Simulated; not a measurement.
## The substitutional impurity I_Se in CdSe (P6_3mc) at charge 0

Wanted: the geometry of I_Se at charge 0 in CdSe (P6_3mc), and the states that it brings. We take a cell of 72 host atoms with 1 Se taken out and 1 I put in.

Main program and level: unnamed code; plane-wave PAW DFT, r2SCAN; relaxation and single points of a defect supercell.

### 1. The starting structure

The cell holds 72 atoms: 36 Cd, 35 Se and 1 I. Cell: a = 13.023 Å, b = 13.023 Å, c = 14.159 Å, α = 90.0°, β = 90.0°, γ = 120.0°. It derives from CdSe (space group P6_3mc). Nearest the centre at fractional (0.556, 0.444, 0.438): I36 at 0.00 Å, Cd29 at 2.66 Å, Cd61 at 2.66 Å, Cd37 at 2.66 Å, Cd34 at 2.66 Å, Se27 at 4.34 Å, Se31 at 4.34 Å, Se59 at 4.34 Å.

Structure file:

```xyz
72
Lattice="13.0227 0.0000 0.0000 -6.5113 11.2780 0.0000 0.0000 0.0000 14.1593" Properties=species:S:1:pos:R:3 pbc="T T T"
Cd    0.0000    2.5062    0.0004
Cd    2.1704    1.2531    3.5402
Se    0.0000    2.5062    2.6615
Se    2.1704    1.2531    6.2014
Cd    0.0000    2.5062    7.0801
Cd    2.1704    1.2531   10.6199
Se    0.0000    2.5062    9.7412
Se    2.1704    1.2531   13.2810
Cd   -2.1704    6.2655    0.0004
Cd    0.0000    5.0124    3.5402
Se   -2.1704    6.2655    2.6615
Se    0.0000    5.0124    6.2014
Cd   -2.1704    6.2655    7.0801
Cd    0.0000    5.0124   10.6199
Se   -2.1704    6.2655    9.7412
Se    0.0000    5.0124   13.2810
Cd   -4.3409   10.0249    0.0004
Cd   -2.1704    8.7718    3.5402
Se   -4.3409   10.0249    2.6615
Se   -2.1704    8.7718    6.2014
Cd   -4.3409   10.0249    7.0801
Cd   -2.1704    8.7718   10.6199
Se   -4.3409   10.0249    9.7412
Se   -2.1704    8.7718   13.2810
Cd    4.3409    2.5062    0.0004
Cd    6.5113    1.2531    3.5402
Se    4.3409    2.5062    2.6615
Se    6.5113    1.2531    6.2014
Cd    4.3409    2.5062    7.0801
Cd    6.5113    1.2531   10.6199
Se    4.3409    2.5062    9.7412
Se    6.5113    1.2531   13.2810
Cd    2.1704    6.2655    0.0004
Cd    4.3409    5.0124    3.5402
Se    2.1704    6.2655    2.6615
I     4.3409    5.0124    6.2014
Cd    2.1704    6.2655    7.0801
Cd    4.3409    5.0124   10.6199
Se    2.1704    6.2655    9.7412
Se    4.3409    5.0124   13.2810
Cd    0.0000   10.0249    0.0004
Cd    2.1704    8.7718    3.5402
Se    0.0000   10.0249    2.6615
Se    2.1704    8.7718    6.2014
Cd    0.0000   10.0249    7.0801
Cd    2.1704    8.7718   10.6199
Se    0.0000   10.0249    9.7412
Se    2.1704    8.7718   13.2810
Cd    8.6818    2.5062    0.0004
Cd   10.8522    1.2531    3.5402
Se    8.6818    2.5062    2.6615
Se   10.8522    1.2531    6.2014
Cd    8.6818    2.5062    7.0801
Cd   10.8522    1.2531   10.6199
Se    8.6818    2.5062    9.7412
Se   10.8522    1.2531   13.2810
Cd    6.5113    6.2655    0.0004
Cd    8.6818    5.0124    3.5402
Se    6.5113    6.2655    2.6615
Se    8.6818    5.0124    6.2014
Cd    6.5113    6.2655    7.0801
Cd    8.6818    5.0124   10.6199
Se    6.5113    6.2655    9.7412
Se    8.6818    5.0124   13.2810
Cd    4.3409   10.0249    0.0004
Cd    6.5113    8.7718    3.5402
Se    4.3409   10.0249    2.6615
Se    6.5113    8.7718    6.2014
Cd    4.3409   10.0249    7.0801
Cd    6.5113    8.7718   10.6199
Se    4.3409   10.0249    9.7412
Se    6.5113    8.7718   13.2810
```

Known beforehand: the electronic dielectric constant, (8.02, 8.02, 8.09), and the static one, (11.43, 11.43, 12.09), computed on the host (DFPT, PBEsol, on the r2SCAN cell), and a cell off the functional's own equilibrium shifts the ionic part.

The cell's shortest repeat is 13.0 Å.

The total moment is held at 1 μB.

### 2. Geometry, r2SCAN

Each atom starts 0.05 Å or so off its site in a random direction: a symmetric start keeps its symmetry, and would miss off-centre moves and Jahn–Teller distortions. Forces are taken at one point at (¼, ¼, ¼). The electron count is odd, so at least one spin is unpaired; this run locks the moment at 1 μB.

The input, q0_M1.relax/input.yaml:

```yaml
crystal:
  lattice:
    - [4.34089859, 0.0, 0.0]
    - [-2.1704493, 3.75932846, 0.0]
    - [0.0, 0.0, 7.07966368]
  atoms:
    - { symbol: Cd, position: [0.33333333, 0.66666667, 5.722e-05] }
    - { symbol: Cd, position: [0.66666667, 0.33333333, 0.50005722] }
    - { symbol: Se, position: [0.33333333, 0.66666667, 0.37594278] }
    - { symbol: Se, position: [0.66666667, 0.33333333, 0.87594278] }
  supercell: [3, 3, 2]
  defects: [{ substitution: { at: 35, symbol: I } }]
basis:
  ecutwfc: 500
  xc_grid: 2
hamiltonian:
  xc: r2scan
  pseudopotentials: { kind: paw, paw: { folder: soft_1 } }
kpoints:
  mp_grid: { grid: [1, 1, 1], shift: [0.25, 0.25, 0.25] }
magnetization:
  spin_polarized: true
  initial_magnetization: 1
  spin_locking: { lock_magnetization: hard }
scf:
  occupations: { method: fixed }
  max_iter: 100
output:
  forces: true
  charged_corrections:
    epsilon: [8.02, 8.02, 8.09]
    static_epsilon: [11.43, 11.43, 12.09]
relax:
  f_tol: 0.02
  max_steps: 80
  random_displacement: { amplitude: 0.05, seed: 5261 }
checkpoint:
  write: "../q0_M1.relax.run"
  compress: false
  write_wavefunctions: true
  write_every: 100000
```

The run is started by

```bash
dft run input.yaml --threads 6 --pin off --max-ram 37683MiB --backend cuda --events-out ev --progress --plain --runs-dir out
```

Numbers of over 12 decimals in the logs are rounded to 6 here.

The log of the run:

```text
[... repeated set-up lines and file paths are left out, and long positions are rounded to six places ...]
Warning: This run holds its total moment fixed (magnetization.spin_locking.lock_magnetization: hard) and mixes its density by anderson or broyden (scf.mixing.algorithm, typed or taken by auto). [...]
Engine: dft, x86_64-unknown-linux-gnu
Pseudopotentials: kind: paw
Pseudopotential: Cd, paw, valence charge 20, recommended cutoff 500 eV (meta_gga), soft_1/Cd.paw
Pseudopotential: Se, paw, valence charge 16, recommended cutoff 500 eV (meta_gga), soft_1/Se.paw
Pseudopotential: I, paw, valence charge 17, recommended cutoff 500 eV (meta_gga), soft_1/I.paw
Functional definition: r2SCAN
  parameter k0 = 0.174
  parameter k1 = 0.065
  parameter a1 = 4.9479
  exchange = r2scan_x(k0 = k0, k1 = k1, a1 = a1)
  correlation = r2scan_c
device memory: the entry about to start is reckoned to put 18.2 GiB on a device that reports 71.5 GiB free
GPU FFT provider: cuFFT
GPU libraries: cuBLAS 13.8.2, cuFFT 12.4.0, cuSOLVER 12.3.4
Crystal: 72 atoms, lattice volume = 2079.577 Å³
Basis set: ecut = 500 eV, 52785 PW (Γ), exchange–correlation on 192×192×216 points (8 copies of the dense FFT grid, shifted against one another)
Bands: 779, of which v1, the nominal top of the filled ones, is band 649 counted from 1 (648 counted from 0)
Symmetry: 1 space group operations
k-points: 1
Non-local potential: Cd, projectors of the file, l = 0: 3, l = 1: 2, l = 2: 2, l = 3: 1
Non-local potential: Se, projectors of the file, l = 0: 2, l = 1: 2, l = 2: 3, l = 3: 1
Non-local potential: I, projectors of the file, l = 0: 2, l = 1: 2, l = 2: 2, l = 3: 1
PAW form: soft (Blöchl's): semilocal exchange-correlation on the pseudo side does not see the compensation charge
PAW frozen core: Cd, regenerated for the run's functional (the file was generated under x = pbe(κ = 0.804, μ = 0.219515), c = pbe(β = 0.066725))
PAW frozen core: Se, regenerated for the run's functional (the file was generated under x = pbe(κ = 0.804, μ = 0.219515), c = pbe(β = 0.066725))
PAW frozen core: I, regenerated for the run's functional (the file was generated under x = pbe(κ = 0.804, μ = 0.219515), c = pbe(β = 0.066725))
PAW one-centre angular grid: Cd, 590 points (default); XC on 160 Gauss nodes
PAW one-centre angular grid: Se, 590 points (default); XC on 160 Gauss nodes
PAW one-centre angular grid: I, 590 points (default); XC on 160 Gauss nodes
Initial density: superposition of atomic densities (chi_scale 0.1, normalization cell, long waves kept (reshape's long-wave potential 0.08 eV rms))
Starting moments: Σ|m| = 1 μB on 72 of 72 sites
Initial wavefunctions: pseudopotential atomic-orbital guess
GPU buffer pool allocated for 995328 grid points (all kernels)
GPU transforms: local potential and band sums: pruned to the plane-wave sphere, on 96×96×108
Functional: x = r2scan, c = r2scan; τ floored in thin density (d = 2e-4 eV/Å³)
SCF iter   1: F=—  HF=-496989.256996 eV  |F-HF|=—  |Δ(HF+E_count)|=         —  Δρ=2.59e-2 (↑2.59e-2 ↓2.59e-2)  dr2=5.74e1  dr2_τ=2.60e-2  dr2_m=1.93e-2  M=1.000 μB ∫|m|=1.016 μB  β_m=1.20  ethr=3.10e-3  ⟨swp⟩=5.0  Hψ=4266  notcnv=0  defer=248
preconditioner: auto → Resta (q_TF=auto, 2.522 Å⁻¹)  ε∞=3.5  [insulator: Δε(μ)=0.541 eV  Ē_g=13.210 eV  n_scr=562 (ndim 8)  ℏωp=20.7 eV  f_vac=0.171  ε∞_Penn≈3.5]
spin=Collinear: Resta preconditioning applied to the charge; magnetization (m = ρ↑ − ρ↓) channel mixes plain (no charge-response kernel on spin).
SCF iter   2: F=—  HF=-496977.410451 eV  |F-HF|=—  |Δ(HF+E_count)|=    1.18e1  Δρ=1.57e-2 (↑1.56e-2 ↓1.57e-2)  dr2=1.99e1  dr2_τ=1.62e-1  dr2_m=4.60e-4  M=1.000 μB ∫|m|=1.049 μB  β_m=1.20  ethr=3.10e-3  ⟨swp⟩=3.0  Hψ=2404  notcnv=0  defer=248  κ⁻¹=1.0e0(r=1)
SCF iter   3: F=—  HF=-496972.547414 eV  |F-HF|=—  |Δ(HF+E_count)|=    4.86e0  Δρ=6.15e-3 (↑6.15e-3 ↓5.87e-3)  dr2=1.82e0  dr2_τ=8.94e-3  dr2_m=1.10e-3  M=1.000 μB ∫|m|=1.071 μB  β_m=1.20  ethr=1.53e-3  ⟨swp⟩=4.0  Hψ=4244  notcnv=0  defer=257  κ⁻¹=1.5e-2(r=2)
SCF iter   4: F=—  HF=-496972.436853 eV  |F-HF|=—  |Δ(HF+E_count)|=   1.11e-1  Δρ=3.08e-3 (↑2.83e-3 ↓3.08e-3)  dr2=5.03e-1  dr2_τ=2.15e-3  dr2_m=9.42e-4  M=1.000 μB ∫|m|=1.070 μB  β_m=1.20  ethr=1.40e-4  ⟨swp⟩=3.5  Hψ=2181  notcnv=0  defer=257  κ⁻¹=7.4e-3(r=3)
SCF iter   5: F=—  HF=-496972.489530 eV  |F-HF|=—  |Δ(HF+E_count)|=   5.27e-2  Δρ=7.36e-4 (↑6.71e-4 ↓7.36e-4)  dr2=5.95e-2  dr2_τ=2.53e-4  dr2_m=2.02e-4  M=1.000 μB ∫|m|=1.069 μB  β_m=1.20  ethr=3.88e-5  ⟨swp⟩=4.0  Hψ=2650  notcnv=0  defer=257  κ⁻¹=4.5e-4(r=4)
SCF iter   6: F=—  HF=-496972.502597 eV  |F-HF|=—  |Δ(HF+E_count)|=   1.31e-2  Δρ=4.60e-4 (↑4.60e-4 ↓3.46e-4)  dr2=1.68e-2  dr2_τ=4.74e-5  dr2_m=2.88e-4  M=1.000 μB ∫|m|=1.077 μB  β_m=1.20  ethr=4.59e-6  ⟨swp⟩=3.0  Hψ=1965  notcnv=0  defer=257  κ⁻¹=2.7e-4(r=5)
SCF iter   7: F=—  HF=-496972.487057 eV  |F-HF|=—  |Δ(HF+E_count)|=   1.55e-2  Δρ=1.96e-4 (↑1.77e-4 ↓1.96e-4)  dr2=2.35e-3  dr2_τ=1.64e-5  dr2_m=7.22e-6  M=1.000 μB ∫|m|=1.075 μB  β_m=1.20  ethr=1.29e-6  ⟨swp⟩=3.0  Hψ=2371  notcnv=0  defer=257  κ⁻¹=2.4e-5(r=6)
SCF iter   8: F=—  HF=-496972.516570 eV  |F-HF|=—  |Δ(HF+E_count)|=   2.95e-2  Δρ=8.97e-5 (↑8.97e-5 ↓8.68e-5)  dr2=6.18e-4  dr2_τ=4.13e-6  dr2_m=2.43e-6  M=1.000 μB ∫|m|=1.073 μB  β_m=1.20  ethr=1.81e-7  ⟨swp⟩=2.0  Hψ=2487  notcnv=0  defer=257  κ⁻¹=4.3e-6(r=7)
SCF iter   9: F=—  HF=-496972.516995 eV  |F-HF|=—  |Δ(HF+E_count)|=   4.25e-4  Δρ=3.71e-5 (↑3.36e-5 ↓3.71e-5)  dr2=1.25e-4  dr2_τ=9.65e-7  dr2_m=1.08e-6  M=1.000 μB ∫|m|=1.074 μB  β_m=1.20  ethr=4.77e-8  ⟨swp⟩=2.5  Hψ=2151  notcnv=0  defer=257  κ⁻¹=1.6e-6(r=8)
SCF iter  10: F=—  HF=-496972.517048 eV  |F-HF|=—  |Δ(HF+E_count)|=   5.33e-5  Δρ=1.81e-5 (↑1.81e-5 ↓1.72e-5)  dr2=2.16e-5  dr2_τ=1.65e-7  dr2_m=2.95e-7  M=1.000 μB ∫|m|=1.074 μB  β_m=1.20  ethr=9.68e-9  ⟨swp⟩=2.0  Hψ=2148  notcnv=0  defer=257  κ⁻¹=8.9e-7(r=8)
SCF iter  11: F=-496972.517056 eV  HF=-496972.517055 eV  |F-HF|=1.34e-6  |Δ(HF+E_count)|=   6.97e-6  Δρ=1.10e-5 (↑1.05e-5 ↓1.10e-5)  dr2=6.51e-6  dr2_τ=5.99e-8  dr2_m=4.35e-8  M=1.000 μB ∫|m|=1.074 μB  ethr=7.71e-10  ⟨swp⟩=4.0  Hψ=3826  notcnv=0
SCF 1 converged in 11 iterations: F = -496972.517056 eV  dr2 = 6.51e-6
  greatest PAW one-centre occupation: 1.002 electrons in one spin orbital (limit 2), on the Cd atom at site 33 (counted from 0), in its partial waves of l = 0
relax step   1: F+E_penalty+E_count = -496972.51705633 eV  Δ(F+E_penalty+E_count) = +0.000e0 eV  max|allowed force component| = 1.908e0 eV/Å  Δτ_max = 0.0000 Å  (11 SCF iters, dr2 threshold 1.00e-5 eV, accepted)
[...]
relax step   5: F+E_penalty+E_count = -496974.10314324 eV  Δ(F+E_penalty+E_count) = -5.420e-3 eV  max|allowed force component| = 2.878e-2 eV/Å  Δτ_max = 0.0242 Å  (10 SCF iters, accepted)
SCF iter   1: F=—  HF=-496974.055996 eV  |F-HF|=—  |Δ(HF+E_count)|=         —  Δρ=1.76e-4 (↑1.76e-4 ↓1.75e-4)  dr2=3.13e-3  dr2_τ=9.09e-3  dr2_m=9.78e-7  M=1.000 μB ∫|m|=1.071 μB  β_m=1.20  ethr=2.49e-6  ⟨swp⟩=5.0  Hψ=3642  notcnv=0  defer=257
SCF iter   2: F=—  HF=-496974.075179 eV  |F-HF|=—  |Δ(HF+E_count)|=   1.92e-2  Δρ=9.89e-5 (↑9.83e-5 ↓9.89e-5)  dr2=4.76e-4  dr2_τ=8.87e-6  dr2_m=5.05e-8  M=1.000 μB ∫|m|=1.071 μB  β_m=1.20  ethr=2.41e-7  ⟨swp⟩=2.0  Hψ=3033  notcnv=0  defer=257  κ⁻¹=1.0e0(r=1)
SCF iter   3: F=—  HF=-496974.075944 eV  |F-HF|=—  |Δ(HF+E_count)|=   7.65e-4  Δρ=6.25e-5 (↑6.25e-5 ↓6.25e-5)  dr2=1.67e-4  dr2_τ=3.90e-6  dr2_m=5.96e-9  M=1.000 μB ∫|m|=1.071 μB  β_m=1.20  ethr=3.67e-8  ⟨swp⟩=2.0  Hψ=2594  notcnv=0  defer=257  κ⁻¹=9.0e-3(r=2)
SCF iter   4: F=—  HF=-496974.103730 eV  |F-HF|=—  |Δ(HF+E_count)|=   2.78e-2  Δρ=2.19e-5 (↑2.19e-5 ↓2.19e-5)  dr2=2.63e-5  dr2_τ=4.95e-7  dr2_m=4.45e-9  M=1.000 μB ∫|m|=1.071 μB  β_m=1.20  ethr=1.29e-8  ⟨swp⟩=2.0  Hψ=2601  notcnv=0  defer=257  κ⁻¹=2.4e-4(r=3)
SCF iter   5: F=—  HF=-496974.103746 eV  |F-HF|=—  |Δ(HF+E_count)|=   1.63e-5  Δρ=8.49e-6 (↑8.10e-6 ↓8.49e-6)  dr2=5.47e-6  dr2_τ=3.62e-8  dr2_m=1.89e-8  M=1.000 μB ∫|m|=1.071 μB  β_m=1.20  ethr=2.03e-9  ⟨swp⟩=2.5  Hψ=2602  notcnv=0  defer=257  κ⁻¹=4.8e-5(r=4)
SCF iter   6: F=—  HF=-496974.103748 eV  |F-HF|=—  |Δ(HF+E_count)|=   1.62e-6  Δρ=4.51e-6 (↑4.51e-6 ↓4.24e-6)  dr2=1.81e-6  dr2_τ=4.95e-9  dr2_m=3.76e-9  M=1.000 μB ∫|m|=1.071 μB  β_m=1.20  ethr=4.22e-10  ⟨swp⟩=2.0  Hψ=2595  notcnv=0  defer=257  κ⁻¹=3.4e-5(r=5)
SCF iter   7: F=—  HF=-496974.103748 eV  |F-HF|=—  |Δ(HF+E_count)|=   2.99e-7  Δρ=1.96e-6 (↑1.69e-6 ↓1.96e-6)  dr2=1.62e-7  dr2_τ=1.63e-9  dr2_m=7.64e-9  M=1.000 μB ∫|m|=1.071 μB  β_m=1.20  ethr=1.40e-10  ⟨swp⟩=2.0  Hψ=2503  notcnv=0  defer=257  κ⁻¹=8.5e-6(r=6)
SCF iter   8: F=-496974.103748 eV  HF=-496974.103748 eV  |F-HF|=5.61e-8  |Δ(HF+E_count)|=   7.64e-8  Δρ=1.25e-6 (↑1.25e-6 ↓1.23e-6)  dr2=7.19e-8  dr2_τ=8.97e-10  dr2_m=2.46e-10  M=1.000 μB ∫|m|=1.071 μB  ethr=7.71e-12  ⟨swp⟩=3.5  Hψ=3962  notcnv=0
SCF 6 converged in 8 iterations: F = -496974.103748 eV  dr2 = 7.19e-8
relax step   6: F+E_penalty+E_count = -496974.10374778 eV  Δ(F+E_penalty+E_count) = -6.045e-4 eV  max|allowed force component| = 4.828e-3 eV/Å  Δτ_max = 0.0100 Å  (8 SCF iters, accepted)
NSCF: frozen V_eff on 1 k-points
the band table was solved once a step of the walk had ended and its energy, with any forces and stress, was formed, with the checks that follow a solve (6263 applications of the Hamiltonian). They found nothing against the state; [...]
iter 1 solved again at ethr=5.55e-12 eV; its pass at ethr=3.10e-3 eV (dr2=7.19e-8 eV) is discarded
SCF iter   1: F=—  HF=-496974.103748 eV  |F-HF|=—  |Δ(HF+E_count)|=         —  Δρ=1.25e-6 (↑1.25e-6 ↓1.23e-6)  dr2=7.18e-8  dr2_τ=8.97e-10  dr2_m=2.45e-10  M=1.000 μB ∫|m|=1.071 μB  β_m=1.20  ethr=5.55e-12  ⟨swp⟩=2.0  Hψ=5619  notcnv=0
SCF iter   2: F=-496974.103748 eV  HF=-496974.103748 eV  |F-HF|=4.65e-8  |Δ(HF+E_count)|=   2.19e-8  Δρ=9.26e-7 (↑9.23e-7 ↓9.26e-7)  dr2=4.39e-8  dr2_τ=4.72e-10  dr2_m=2.22e-11  M=1.000 μB ∫|m|=1.071 μB  ethr=5.54e-12  ⟨swp⟩=3.0  Hψ=3712  notcnv=0
SCF 7 converged in 2 iterations: F = -496974.103748 eV  dr2 = 4.39e-8
NSCF: frozen V_eff on 1 k-points
the band table was solved once a step of the walk had ended and its energy, with any forces and stress, was formed, with the checks that follow a solve (4867 applications of the Hamiltonian). They found nothing against the state; [...]
SCF converged after 2 iterations
Stability not checked: this state was not tested for a lower state beside it, because the mixer in use, unlike msr1, does not test its closes by its own steps (another_mixer; see scf.mixing.algorithm and scf.lower_state_search)
Magnetization: 1.0000 μB (649.0000 up, 648.0000 down)
Absolute magnetization: 1.0634 μB (∫|ρ↑−ρ↓|, with the PAW one-centre terms)
Spin contamination: 0.0002 ħ² per cell (⟨S²⟩ above its minimum at these occupations)
Per-site moments (μB) at R_I (Å): [(0.00421043, 1.090832), (0.00530219, 1.089855), (0.00973015, 1.088396), [... 69 left out ...]
Free energy (F): -496974.103748 eV
Harris-Foulkes:  -496974.103748 eV  (|F-HF|=4.65e-8)
Internal energy: -496974.103748 eV  (E = F + TS)
E sigma→0 (E₀):  -496974.103748 eV
Fermi energy:    8.985301 (↑ 8.985301, ↓ 6.488239) eV
--- Per-component energies (eV) ---
  E_band       = -33935.107031
  E_kinetic    = 19909.083139
  E_local      = -240808.378195  (includes V_loc(G=0)·N_el)
  E_nonlocal   = -7903.759906
  E_hartree    = 116845.985421
  E_xc         = -8278.700040
  E_vxc        = -11318.448665  (∫ρ·V_xc dr)
  E_paw        = -228159.281640  (= ΣΔE_a)
  E_vpaw       = -28217.110168  (= ΣTr[D̂ρ^β])
  E_aug_tail   = -0.000453  (compensation charges beyond the density's cutoff)
  E_vtau       = 711.535793  (kinetic-family band-sum trace: ∫τ·v_τ [+ j·A + Jᵃ·Aᵃ] dr)
  E_ewald      = -148497.027033
  E_core_change = -82.025040  (= ΣΔE_core)
  E_smearing   = -0.000000  (= −TS)
  E_closure    = -0.000000  (closes the sum)
  Σ components = -496974.103748   (vs F -496974.103748, Δ=0.00e0)
--- Forces (eV/Å), atoms counted from 1 ---
  atom   1  Cd    -0.00026628    -0.00000494     0.00115455
  atom   2  Cd     0.00036047     0.00052089     0.00329717
  [... 24 atoms left out ...]
  atom  27  Se    -0.00034959    -0.00041543    -0.00062794
  [... 1 atom left out ...]
  atom  29  Cd     0.00010996     0.00295724    -0.00299080
  [... 1 atom left out ...]
  atom  31  Se     0.00073097    -0.00248692     0.00435683
  [... 2 atoms left out ...]
  atom  34  Cd     0.00065616    -0.00022643     0.00083904
  [... 1 atom left out ...]
  atom  36  I      0.00436643    -0.00330975    -0.00435634
  atom  37  Cd    -0.00309655     0.00081256     0.00011038
  [... 1 atom left out ...]
  atom  39  Se    -0.00079065     0.00047559     0.00323900
  [... 19 atoms left out ...]
  atom  59  Se     0.00001729     0.00080875     0.00005940
  [... 1 atom left out ...]
  atom  61  Cd    -0.00123311    -0.00287991    -0.00128178
  [... 1 atom left out ...]
  atom  63  Se    -0.00018127    -0.00035549     0.00285331
  [... 9 atoms left out ...]
  max |Σ_I F_I| component: 4.83e-3 eV/Å
--- Band table (eV) ---
  k-point 0 ↑: bands = ["-97.8974", "-97.8958", "-97.8897", "-97.8878", [... 771 left out ...] "15.0722", "15.0909", "15.1066", "15.1954"]
  k-point 0 ↓: bands = ["-97.8966", "-97.8951", "-97.8891", "-97.8871", [... 771 left out ...] "15.0924", "15.1104", "15.1256", "15.2145"]
--- Relaxed structure (6 steps of the walk, 6 accepted, 0 SCFs on fresh bases) ---
  F+E_penalty+E_count = -496974.10374778 eV   max|allowed force component| = 4.828e-3 eV/Å
  atoms:
    - { symbol: Cd, position: [0.109385, 0.222374, -0.000284] }
    - { symbol: Cd, position: [0.220380, 0.110000, 0.247919] }
    [... 24 atoms left out ...]
    - { symbol: Se, position: [0.442026, 0.217748, 0.185847] }
    [... 1 atom left out ...]
    - { symbol: Cd, position: [0.429685, 0.194797, 0.508528] }
    [... 1 atom left out ...]
    - { symbol: Se, position: [0.443323, 0.220558, 0.691981] }
    [... 2 atoms left out ...]
    - { symbol: Cd, position: [0.555990, 0.444060, 0.221951] }
    [... 1 atom left out ...]
    - { symbol: I, position: [0.555193, 0.444878, 0.436942] }
    - { symbol: Cd, position: [0.429237, 0.570403, 0.508455] }
    [... 1 atom left out ...]
    - { symbol: Se, position: [0.443450, 0.555837, 0.691684] }
    [... 19 atoms left out ...]
    - { symbol: Se, position: [0.782174, 0.557814, 0.185556] }
    [... 1 atom left out ...]
    - { symbol: Cd, position: [0.805952, 0.570496, 0.508675] }
    [... 1 atom left out ...]
    - { symbol: Se, position: [0.778789, 0.555981, 0.691962] }
    [... 9 atoms left out ...]
```

Run time: 43 s. Hardware: 1 × NVIDIA H100 80GB HBM3 with 6 threads of AMD EPYC 7R13 (Zen 3), shared host; peak memory 6.8 GiB.

The steps of the relaxation:

| step | energy less that of the first step (eV) | largest force component (eV/Å) |
| --- | --- | --- |
| 1 | 0.0000 | 1.9079 |
| 2 | -1.3756 | 0.4920 |
| 3 | -1.5265 | 0.3021 |
| 4 | -1.5807 | 0.0672 |
| 5 | -1.5861 | 0.0288 |
| 6 | -1.5867 | 0.0048 |

The atoms that moved most (Å, from the sites as typed, ahead of the random displacement, the mean shift of all atoms taken out):

| atom | dx | dy | dz | length |
| --- | --- | --- | --- | --- |
| Cd34 | 0.014 | -0.005 | -0.396 | 0.396 |
| Cd37 | -0.289 | 0.166 | 0.121 | 0.355 |
| Cd61 | 0.275 | 0.167 | 0.124 | 0.345 |
| Cd29 | -0.008 | -0.310 | 0.122 | 0.334 |
| Se59 | 0.048 | 0.024 | -0.033 | 0.063 |
| Se31 | 0.002 | -0.020 | 0.058 | 0.062 |
| Se63 | 0.016 | 0.004 | 0.058 | 0.060 |
| Se27 | 0.003 | -0.051 | -0.028 | 0.059 |

The largest force component ends at 0.0048 eV/Å, within the tolerance of 0.02 eV/Å. The energy fell by 1.59 eV, counted from the randomly displaced start.

Neighbours of I36 at the end:

| atom | distance (Å) |
| --- | --- |
| Cd29 | 2.997 |
| Cd61 | 3.005 |
| Cd37 | 3.012 |
| Cd34 | 3.044 |
| Se68 | 4.363 |
| Se60 | 4.364 |
| Se28 | 4.364 |
| Se4 | 4.366 |
| Se44 | 4.367 |
| Se35 | 4.368 |
| Se12 | 4.369 |
| Se27 | 4.382 |
| Se59 | 4.384 |
| Se39 | 4.395 |
| Se63 | 4.404 |
| Se31 | 4.409 |

(Part 1 of 2 ends here.)

[Logs are printed without paths, hosts, clocks, repeated set-up lines and the standing remarks that a program may print on its own settings, such as how far it seeks lower states.]

[Hosts, paths, dates, database ids (printed as entryN), source tags and the programs' standing remarks are cut or masked in the printed files.]

[A defect's name tells the site on which it was built; relaxed atoms can leave that site.]

[For some hosts the program warned that the k-mesh of the response run may be too coarse for force constants and the static dielectric constant; such warnings are not shown here.]
